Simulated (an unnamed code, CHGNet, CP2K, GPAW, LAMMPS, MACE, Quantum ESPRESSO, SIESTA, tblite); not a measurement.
# GPAW runs on glassy 69SiO2-10CaO-10Na2O-10BaO (mol %) (81 atoms)

Aim: run glassy 69SiO2-10CaO-10Na2O-10BaO (mol %) (81 atoms) in GPAW and see how near its forces come to a plane-wave reference.

Method: the method is named at each step, in GPAW 26.7.0.

## Step 1: Set-up

The cell holds 81 atoms: 20 Si, 3 Ca, 6 Na, 3 Ba and 49 O. Its edges and angles: a = 10.453 Å, b = 10.453 Å, c = 10.453 Å, α = 90.0°, β = 90.0°, γ = 90.0°. 81 atoms (20 Si, 3 Ca, 6 Na, 3 Ba, 49 O) placed at random at 2.8 g/cm³, melted at 4000 K for 10 ps at fixed volume with the Morse and Coulomb pair potential with partial charges (Pedone, Malavasi, Menziani, Cormack and Segre, J. Phys. Chem. B 110, 11780 (2006)). Quenched from 4000 K to 300 K at 8 K/ps and fixed volume, held 10 ps at zero pressure.

The yardstick, on the same geometry:

* method: Kohn-Sham DFT, PBE, PAW, plane waves (unnamed code); cutoff 420 eV, Γ point, fermi-dirac smearing of 0.05 eV; PAW set soft_2
* r.m.s. force component: 1.293 eV/Å
* longest force: 5.352 eV/Å
* pressure: 5.46 GPa
* gap (highest filled to lowest empty level): 2.944 eV
* SCF cycles: 9
* time: 6.8 s on 8 threads of Arm Neoverse V2, shared host
* CPU time: 49 s

## Step 2: PBE, LCAO dzp, h 0.18 Å

Method: Kohn-Sham DFT, PBE, PAW, atomic orbitals (dzp).

run.py reads:

```python
import numpy as np
from ase.io import read
from gpaw import GPAW, FermiDirac

atoms = read("structure.xyz")
atoms.calc = GPAW(
    mode="lcao",
    basis="dzp",
    h=0.18,
    xc="PBE",
    kpts={"size": (1, 1, 1), "gamma": True},
    occupations=FermiDirac(0.05),
    maxiter=200,
    symmetry={"point_group": False},
    txt="gpaw.txt",
)
energy = atoms.get_potential_energy(force_consistent=True)
forces = atoms.get_forces()
print(f"energy {energy:.6f} eV")
print("forces (eV/A)")
for i, (a, f) in enumerate(zip(atoms, forces)):
    print(f"{i:4d} {a.symbol:2s} {f[0]:10.5f} {f[1]:10.5f} {f[2]:10.5f}")
print(f"Fermi level {atoms.calc.get_fermi_level():.4f} eV")
for k in range(len(atoms.calc.get_ibz_k_points())):
    for s in range(atoms.calc.get_number_of_spins()):
        e = atoms.calc.get_eigenvalues(kpt=k, spin=s)
        n = np.searchsorted(e, atoms.calc.get_fermi_level())
        print(f"k {k} spin {s} levels about the Fermi level:", np.round(e[max(n - 6, 0):n], 4).tolist(), "|", np.round(e[n:n + 6], 4).tolist())
```

structure.xyz reads:

```xyz
81
Lattice="10.45342 0.00000 0.00000 0.00000 10.45342 0.00000 0.00000 0.00000 10.45342" Properties=species:S:1:pos:R:3 pbc="T T T"
Si 9.66565 7.84027 6.91441
Si 7.35618 0.19004 1.28932
Si 3.89359 9.83510 7.65797
Si 3.93592 2.13260 0.90349
Si 10.45300 0.24273 0.62741
Si 1.17841 4.73927 8.87694
Si 7.65880 3.34185 0.95314
Si 6.75019 5.46379 9.42167
Si 1.23998 0.87861 3.48381
Si 9.50613 6.88734 9.82998
Si 3.98077 10.03466 2.31292
Si 5.25880 4.17395 2.86601
Si 1.22148 10.13919 6.32317
Si 3.08909 4.63013 6.59214
Si 2.37387 8.88164 10.33582
Si 0.00272 1.78158 8.49121
Si 9.11653 5.12333 5.53383
Si 4.84756 2.40930 8.31246
Si 1.30898 4.04286 4.07035
Si 7.77369 2.59119 7.00327
Ca 0.84767 3.35461 1.18155
Ca 4.27942 6.82535 8.37685
Ca 3.25864 5.85412 1.22054
Na 5.98103 4.90840 5.80740
Na 9.64663 5.90461 2.61074
Na 7.97042 2.72489 3.74107
Na 8.87506 10.37241 4.67540
Na 3.90425 7.23460 4.50417
Na 6.36373 7.51423 6.31763
Ba 7.43332 9.95720 8.66850
Ba 5.36574 0.61560 5.04179
Ba 7.02700 7.31656 2.26975
O 5.39156 5.77844 10.26369
O 3.19383 9.46191 9.00196
O 1.32800 2.46648 3.55280
O 7.90456 6.56088 9.77782
O 8.27660 4.00512 6.45509
O 8.11948 5.80217 4.47511
O 7.61594 1.61673 5.84628
O 7.42266 4.09868 9.98281
O 2.46868 1.66931 0.70487
O 8.88656 1.85527 8.07934
O 1.51188 4.97917 2.83904
O 2.49105 7.36161 10.03403
O 0.75944 0.32040 4.92607
O 0.53971 3.36224 8.22747
O 6.33446 2.66071 7.79647
O 4.11792 3.44649 1.91559
O 7.53660 0.22004 2.81511
O 2.83957 9.93159 6.45478
O 4.84359 5.65509 2.91473
O 0.30022 0.52706 2.24236
O 6.27937 5.71948 7.94000
O 6.42812 9.62425 0.58163
O 9.71457 6.33111 6.41924
O 7.42674 1.77144 0.82812
[... 21 atom lines left out ...]
O 5.39396 3.36255 4.25057
O 2.07668 5.40578 7.65995
O 2.29829 4.08656 5.31776
O 0.02666 1.53393 10.06288
```

Command:

```console
> OMP_NUM_THREADS=1 python run.py > output.txt
```

What it wrote:

```text
energy -545.032455 eV
forces (eV/A)
   0 Si    1.42731    0.02077    1.97447
   1 Si    1.97736    1.91718   -0.58479
   2 Si   -1.43601    1.31712    2.05697
   3 Si   -0.06223    0.92342   -0.20020
   4 Si   -1.45422   -0.66681    1.11038
   5 Si   -1.81850    0.86476   -3.15521
   6 Si   -0.70847    0.54810   -1.80913
   7 Si   -0.90300    0.33900    1.52582
   8 Si    3.20570   -0.84100   -1.37020
   9 Si   -0.51489    0.15810   -0.01597
  10 Si   -2.30281    0.98335   -0.52158
  11 Si    0.42359   -4.35338    0.59278
  12 Si    0.69042    1.18371    2.46818
  13 Si   -1.46690   -1.08109    2.04128
  14 Si    2.29710   -0.03213   -1.52794
  15 Si    1.21421    3.64684   -1.93050
  16 Si   -1.98860    0.96969    0.73703
  17 Si   -2.69008    0.76879   -1.65751
  18 Si   -0.62178   -0.48810    1.82325
  19 Si    1.49610    0.84408    3.35319
  20 Ca    0.30924   -0.54406   -0.70716
  21 Ca   -0.88191   -0.98802    1.27539
  22 Ca    0.07551   -0.69281   -1.30664
  23 Na    0.26470   -0.70807   -0.02052
[...]
73 O     0.93683   -0.99194   -0.04189
  74 O     0.21733    1.09091    2.67452
  75 O     0.50464   -0.20021    0.84393
  76 O     3.17890   -1.94149   -1.80780
  77 O     0.46390   -0.88103    1.34334
  78 O    -0.48207    0.76674   -0.21422
  79 O     0.51475   -1.21023   -0.22073
  80 O     0.05340    0.23842    1.89230
Fermi level 4.7697 eV
k 0 spin 0 levels about the Fermi level: [2.8763, 2.9582, 3.0511, 3.1369, 3.3613, 3.3954] | [6.2231, 7.0825, 7.5606, 7.7082, 7.7975, 8.0057]
```

gpaw.txt:

```text
Input parameters:
  mode=LCAO(),
  basis={'default': 'dzp'},
  h=0.18,
  kpts=MonkhorstPack(size=(1, 1, 1), gamma=True),
  maxiter=200,
  occupations=Occupations(name='fermi-dirac', width=0.05, fixmagmom=False),
  symmetry=Symmetry(point_group=False),
  xc=XC(name='PBE')
Unit cell  # Å
| periodic |         x |         y |         z |   lengths |    angles |
|----------|-----------|-----------|-----------|-----------|-----------|
|      yes | 10.453420 |  0.000000 |  0.000000 | 10.453420 | 90.000000 |
|      yes |  0.000000 | 10.453420 |  0.000000 | 10.453420 | 90.000000 |
|      yes |  0.000000 |  0.000000 | 10.453420 | 10.453420 | 90.000000 |
Number of symmetries: 1
Symmetry operations  # r_c * U_cc + t_c -> r_c
|   | kind |            matrix            |
|---|------|------------------------------|
| 0 |  E   |  1, 0, 0,  0, 1, 0,  0, 0, 1 |
BZ-sampling:
  Number of BZ points: 1
  Number of IBZ points: 1
  Monkhorst-Pack size: [1, 1, 1]
  Monkhorst-Pack shift: [0, 0, 0]
[... lines left out ...]
eigensolver:
density mixing:
  MSR1-Mixer
occupation numbers:
  Fermi-Dirac:
    width: 0.0500  # eV
FastPoissonSolver using
    Stencil: 6*3+1=19 point O(h^6) finite-difference Laplacian
xc functional:
  name: PBE with 2 nearest neighbor stencil
interpolation: tri-quintic # 5. degree polynomial
convergence criteria:
- Maximum [total energy] change in last 3 cyles: 0.0005 eV / valence electron
- Maximum integral of absolute [dens]ity change: 0.0001 electrons / valence electron
- Maximum integral of absolute [eigenst]ate change: 4e-08 eV^2 / valence electron
maximum number of iterations: 200
SCF iterations
|iter     |      energy | eigst |  dens |
|---------|-------------|-------|-------|
|iter:   1| -596.175118 |      c|       |
|iter:   2| -582.824870 |      c| -0.83 |
|iter:   3| -544.462045 |      c| -0.88 |
|iter:   4| -544.837471 |      c| -1.47 |
|iter:   5| -545.065901 |      c| -1.77 |
|iter:   6| -545.033211c|      c| -2.27 |
|iter:   7| -545.032610c|      c| -3.07 |
|iter:   8| -545.032468c|      c| -3.49 |
|iter:   9| -545.032456c|      c| -3.93 |
|iter:  10| -545.032455c|      c| -4.40c|
Converged in 10 steps
Energy contributions relative to reference atoms: (reference = -1003606.445976)
Energy contributions:
  Kinetic:         726.921321
  Coulomb:        -618.105848
  Zero:              4.923869
  External:          0.000000
  Xc:             -658.771797
  Entropy:          -0.000000
  Spinorbit:         0.000000
  ----------------------------
  Free energy:    -545.032455
  Extrapolated:   -545.032455
dipole moment: (-1.384530, -21.733513, 26.295406)  # |e|*Ang
Fermi level: 4.770
Eigenvalues  # (at kpt = [0.000, 0.000, 0.000])
| band index |      eig [eV] | occ [0-2] |
|------------|---------------|-----------|
|          0 |       -35.662 |     2.000 |
|        ... |               |           |
|        230 |         2.688 |     2.000 |
|        231 |         2.858 |     2.000 |
[...]
|        245 |         8.285 |     0.000 |
|        ... |               |           |
|        289 |        11.110 |     0.000 |
Gap: 2.828 eV
Transition (v -> c):
  (s=0, k=0, n=237, [0.00, 0.00, 0.00]) -> (s=0, k=0, n=238, [0.00, 0.00, 0.00])
No difference between direct/indirect transitions
```

Hardware: 1 thread of Arm Neoverse V2, shared host.

Banners, paths, timers and routine set-up lines are dropped from the logs unmarked, and long logs keep their key lines alone; longer cuts are marked.

Numbers from this run, and their distance from the reference:

| Property | Result |
| --- | --- |
| r.m.s. force component | 1.586 eV/Å |
| r.m.s. difference of force components | 375.7 meV/Å |
| longest difference of force vectors | 1330 meV/Å |
| force difference over r.m.s. force | 29.05 % |
| slope of forces against the reference's | 1.21 |
| correlation of force components | 0.9865 |
| gap (highest filled to lowest empty level) | 2.828 eV |
| gap difference | -0.1167 eV |

This run lies far from the reference in forces at the same functional. Basis and potentials both differ; the latter hold 476 valence electrons against the reference's 488.

Length of the force difference by element (eV/Å):

```tsv
element	atoms	mean	most
Ba	3	0.18	0.21
Ca	3	0.079	0.14
Na	6	0.091	0.13
O	49	0.74	1.3
Si	20	0.30	0.53
```

Levels nearest the highest filled one (eV from it): -0.52, -0.44, -0.34, -0.26, -0.03, 0.00, 2.83, 3.69, 4.17, 4.31, 4.40, 4.61.

A closer look about O73, which bears the longest force: 9 atoms, nearest first, numbered in the order of the input, with positions taken from that point.

```tsv
atom	x	y	z	distance (Å)	Fx	Fy	Fz (eV/Å)
O73	0.00	0.00	0.00	0.00	3.38	-0.80	5.65
Si6	-0.91	0.39	-1.13	1.50	-1.82	0.86	-3.16
Ca21	-1.25	-1.00	1.63	2.28	0.31	-0.54	-0.71
Ca23	1.17	1.50	1.67	2.53	0.08	-0.69	-1.31
O46	-1.55	-0.99	-1.78	2.56	-0.84	-2.39	-0.78
O79	-0.02	1.05	-2.35	2.57	-0.48	0.77	-0.21
O68	-2.17	1.29	-0.66	2.61	0.31	-1.43	-0.97
O41	0.38	-2.68	1.15	2.95	-2.98	0.07	0.12
O44	0.40	3.01	0.03	3.03	0.01	-3.48	0.05
```

Atoms are counted from 1 here, from 0 in the log.

Forces lie 29 % from the reference's.

## Step 3: PBE, grid h 0.2 Å

Method: Kohn-Sham DFT, PBE, PAW, finite differences on a real-space grid.

run.py, as its differences from that of step 2:

```diff
@@ -3,2 +3,3 @@
 from gpaw import GPAW, FermiDirac
+from ase.parallel import parprint as print
 
@@ -6,5 +7,4 @@
 atoms.calc = GPAW(
-    mode="lcao",
-    basis="dzp",
-    h=0.18,
+    mode="fd",
+    h=0.2,
     xc="PBE",
@@ -14,2 +14,3 @@
     symmetry={"point_group": False},
+    nbands=290,
     txt="gpaw.txt",
```

structure.xyz is that of step 2.

Command:

```console
> OMP_NUM_THREADS=1 mpirun -np 2 gpaw python run.py > output.txt
```

What it wrote:

```text
energy -595.792376 eV
forces (eV/A)
   0 Si    1.33422    0.15536    1.93183
   1 Si    2.22222    1.86474   -0.58684
   2 Si   -1.23612    1.29963    2.01395
   3 Si   -0.03917    0.86633   -0.18972
   4 Si   -1.54774   -0.71482    1.11755
   5 Si   -1.79536    0.81236   -3.18411
   6 Si   -0.59322    0.50378   -1.64385
   7 Si   -0.97807    0.57397    1.51979
   8 Si    3.08266   -0.73902   -1.31347
   9 Si   -0.65954    0.16635    0.04743
  10 Si   -2.27418    0.82690   -0.30300
  11 Si    0.39928   -4.22087    0.56115
  12 Si    0.67467    1.04604    2.33711
  13 Si   -1.43676   -0.87203    1.99231
  14 Si    2.41744   -0.09020   -1.58363
  15 Si    1.01444    3.58322   -1.81967
  16 Si   -1.93906    0.95907    0.64331
  17 Si   -2.61662    0.62561   -1.68366
  18 Si   -0.69387   -0.51732    1.74636
  19 Si    1.36207    0.72649    3.22738
  20 Ca    0.33181   -0.46863   -0.67358
  21 Ca   -0.80163   -0.95747    1.21557
  22 Ca    0.08142   -0.65721   -1.28196
  23 Na    0.24228   -0.64211   -0.00867
[...]
73 O     1.11112   -0.86487   -0.14173
  74 O     0.11452    0.85334    2.12084
  75 O     0.35688   -0.12128    0.56506
  76 O     2.72034   -1.54015   -1.61021
  77 O     0.42121   -0.61658    0.80971
  78 O    -0.52578    0.26770   -0.15406
  79 O     0.35382   -0.98770   -0.21968
  80 O     0.01279   -0.07272    1.60620
Fermi level 4.7165 eV
k 0 spin 0 levels about the Fermi level: [2.7385, 2.8384, 2.932, 3.0307, 3.2103, 3.2647] | [6.2285, 7.0763, 7.5417, 7.6824, 7.769, 7.972]
```

gpaw.txt:

```text
Input parameters:
  mode=FD(),
  h=0.2,
  kpts=MonkhorstPack(size=(1, 1, 1), gamma=True),
  maxiter=200,
  nbands=290,
  occupations=Occupations(name='fermi-dirac', width=0.05, fixmagmom=False),
  symmetry=Symmetry(point_group=False),
  xc=XC(name='PBE')
Diagonalizing LCAO Hamiltonian
Converting LCAO to fd mode
       .-------------------------.
      /|    Si                   |
[... lines left out ...]
  Converge bands: occupied
[... lines left out ...]
  Fermi-Dirac:
[... lines left out ...]
convergence criteria:
- Maximum [total energy] change in last 3 cyles: 0.0005 eV / valence electron
[... lines left out ...]
Converged in 18 steps
[... lines left out ...]
  Coulomb:        -791.840354
  Zero:             30.862641
  External:          0.000000
  Xc:             -673.143709
  Entropy:          -0.000000
  Spinorbit:         0.000000
  ----------------------------
  Free energy:    -595.792376
  Extrapolated:   -595.792376
dipole moment: (-1.625044, -21.774207, 26.897979)  # |e|*Ang
Fermi level: 4.717
Eigenvalues  # (at kpt = [0.000, 0.000, 0.000])
| band index |      eig [eV] | occ [0-2] |
|------------|---------------|-----------|
|          0 |       -35.647 |     2.000 |
|        ... |               |           |
|        230 |         2.571 |     2.000 |
|        231 |         2.732 |     2.000 |
[...]
|        245 |         8.252 |     0.000 |
|        ... |               |           |
|        289 |        11.611 |     0.000 |
Gap: 2.964 eV
Transition (v -> c):
  (s=0, k=0, n=237, [0.00, 0.00, 0.00]) -> (s=0, k=0, n=238, [0.00, 0.00, 0.00])
No difference between direct/indirect transitions
```

Hardware: 2 MPI ranks.

Compared with the plane-wave run:

* r.m.s. force component: 1.428 eV/Å
* r.m.s. difference of force components: 168.6 meV/Å
* longest difference of force vectors: 670.3 meV/Å
* force difference over r.m.s. force: 13.04 %
* slope of forces against the reference's: 1.101
* correlation of force components: 0.9972
* gap (highest filled to lowest empty level): 2.964 eV
* gap difference: 0.0194 eV

Against the first run (29 %), the force difference from the reference is 13 % (18 SCF steps against 10).

## Step 4: PBE, LCAO sz(dzp), h 0.18 Å

Method: Kohn-Sham DFT, PBE, PAW, atomic orbitals (sz(dzp)).

run.py, as its differences from that of step 3:

```diff
@@ -3,3 +3,2 @@
 from gpaw import GPAW, FermiDirac
-from ase.parallel import parprint as print
 
@@ -7,4 +6,5 @@
 atoms.calc = GPAW(
-    mode="fd",
-    h=0.2,
+    mode="lcao",
+    basis="sz(dzp)",
+    h=0.18,
     xc="PBE",
@@ -14,3 +14,2 @@
     symmetry={"point_group": False},
-    nbands=290,
     txt="gpaw.txt",
```

structure.xyz is that of step 3.

Command:

```console
> OMP_NUM_THREADS=1 python run.py > output.txt
```

What it wrote:

```text
energy -426.884197 eV
forces (eV/A)
   0 Si    3.94425   -0.91552    1.95844
   1 Si    2.11725    3.23292   -1.16805
   2 Si   -1.94049    2.14300    2.09384
   3 Si    1.48490    2.37781   -1.29244
   4 Si   -0.90145   -0.81514    1.83477
   5 Si   -3.33143    1.78062   -4.29576
   6 Si   -1.82788   -0.11088   -3.22422
   7 Si    0.69650   -0.63761    1.71857
   8 Si    2.63146   -0.64416   -1.01917
   9 Si   -0.09100    0.39961   -0.75467
  10 Si   -2.67719    0.52451   -1.18070
  11 Si    0.67794   -4.51017   -0.16796
[...]
76 O     5.34305   -4.09397   -1.96822
  77 O     0.91099   -2.56741    4.06781
  78 O    -0.29928    1.94756   -0.17522
  79 O     0.66248   -1.33078   -0.08307
  80 O     0.04202    1.07258    2.65650
Fermi level 5.7014 eV
k 0 spin 0 levels about the Fermi level: [3.877, 3.9685, 4.0781, 4.1159, 4.332, 4.3806] | [6.9309, 7.9908, 8.4125, 8.459, 8.5464, 8.8102]
```

gpaw.txt:

```text
Input parameters:
  mode=LCAO(),
  basis={'default': 'sz(dzp)'},
  h=0.18,
  kpts=MonkhorstPack(size=(1, 1, 1), gamma=True),
  maxiter=200,
  occupations=Occupations(name='fermi-dirac', width=0.05, fixmagmom=False),
  symmetry=Symmetry(point_group=False),
  xc=XC(name='PBE')
[... lines left out ...]
  Fermi-Dirac:
[... lines left out ...]
convergence criteria:
- Maximum [total energy] change in last 3 cyles: 0.0005 eV / valence electron
[... lines left out ...]
Converged in 10 steps
[... lines left out ...]
  Free energy:    -426.884197
[... lines left out ...]
Fermi level: 5.701
[... lines left out ...]
|          0 |       -34.497 |     2.000 |
|        ... |               |           |
|        230 |         3.647 |     2.000 |
|        231 |         3.740 |     2.000 |
[...]
|        245 |         9.068 |     0.000 |
|        ... |               |           |
|        289 |        12.289 |     0.000 |
Gap: 2.550 eV
Transition (v -> c):
  (s=0, k=0, n=237, [0.00, 0.00, 0.00]) -> (s=0, k=0, n=238, [0.00, 0.00, 0.00])
No difference between direct/indirect transitions
```

Hardware: 1 thread.

Compared with the plane-wave run:

```yaml
r_m_s_force_component: 2.449 eV/Å
r_m_s_difference_of_force_components: 1387 meV/Å
longest_difference_of_force_vectors: 4714 meV/Å
force_difference_over_r_m_s_force: 107.2 %
slope_of_forces_against_the_reference_s: 1.718
correlation_of_force_components: 0.9072
spacing_of_highest_filled_and_lowest_empty_level: 2.55 eV
gap_difference: -0.3941 eV
```

This is a coarse setting, run to see what it loses.

Against the first run (29 %), the force difference from the reference is 107 %, with 396 basis functions against 1173: the smaller basis costs accuracy.

(Part 1 of 2 ends here.)

[Also dropped from logs without a mark: logging warnings of Python, and SIESTA's first energy breakdown and zero terms.]

[Logs are printed without paths, hosts, clocks, repeated set-up lines and the standing remarks that a program may print on its own settings, such as how far it seeks lower states.]

[Hosts, paths, dates, database ids (printed as entryN), source tags and the programs' standing remarks are cut or masked in the printed files.]

[This study's Quantum ESPRESSO runs used version 7.5.]
